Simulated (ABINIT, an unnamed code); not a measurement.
Two runs on LiCl (P6_3mc).

```xyz
4
Lattice="3.9249 0.0000 0.0000 -1.9624 3.3990 0.0000 0.0000 0.0000 6.3572" Properties=species:S:1:pos:R:3 pbc="T T T"
Li    1.9624    1.1330    5.5690
Li    0.0000    2.2660    2.3904
Cl    1.9624    1.1330    3.1721
Cl    0.0000    2.2660    6.3507
```

The cell and positions are those that the Materials Project relaxed with its own functionals (PBE, PBE+U or r2SCAN), kept fixed. This is not the form that LiCl usually takes at ambient conditions.

The first (ABINIT, G0W0 on LDA, norm-conserving files, 3×3×2 mesh, 88 bands, screening to 114.3 eV, Godby-Needs plasmon pole) moved the gap on the mesh from 5.52 eV to 8.52 eV.

Q: What gap does the second give (unnamed code, G0W0 on LDA, norm-conserving files, 3×3×2 mesh, 88 bands, screening to 114.29 eV, contour deformation)?

8.56 eV, that is +0.05 eV from the first. These two treatments agree here; that need not hold for other pole counts or grids.

In the G0W0 run levels were corrected at 1 k point alone, so a gap called «on the mesh» is the least over those, and an edge elsewhere would be missed.

The 3×3×2 mesh is coarse for this cell (its supercell is 12 Å along the shortest edge). The RPA ε∞ on it, from the LDA start, is 2.39 and 2.45; such meshes misread the long-range screening, most where the gap is narrow.

Wall times in the study that this comes from, which may hold more runs than are used here (LDA, LiCl, 4 atoms), on shared hosts:

| program | run | k-mesh | cutoff | bands | empty bands | screening cutoff | frequencies | hardware | wall time |
| --- | --- | --- | --- | --- | --- | --- | --- | --- | --- |
| unnamed code | G0W0 | 3×3×2 | 898 eV | – | 78 | 114.3 eV | contour deformation | 4 threads of Arm Neoverse V1 | 4.8 s |

Each time is that of one step. Some steps read the files of earlier runs, which need not all be listed here.

[Paths, hosts, dates, memory and timing lines, banners, echoed tables and standing remarks are left out of the program output.]

[Logs are printed without paths, hosts, clocks, repeated set-up lines and the standing remarks that a program may print on its own settings, such as how far it seeks lower states.]

[Runs of the session that timed out or met a known fault of the program may be left out.]

[Hosts, paths, dates, database ids (printed as entryN), source tags and the programs' standing remarks are cut or masked in the printed files.]

[G0W0 gaps are taken among the corrected bands and points alone; a level outside them can change the order at an edge.]

[Where the unnamed code stands beside ABINIT at settings called matched, ABINIT's density can come from a denser mesh and the files from another edition; pairs whose starting gaps differed by over 0.03 eV were left out, so agreement reads better than it is.]
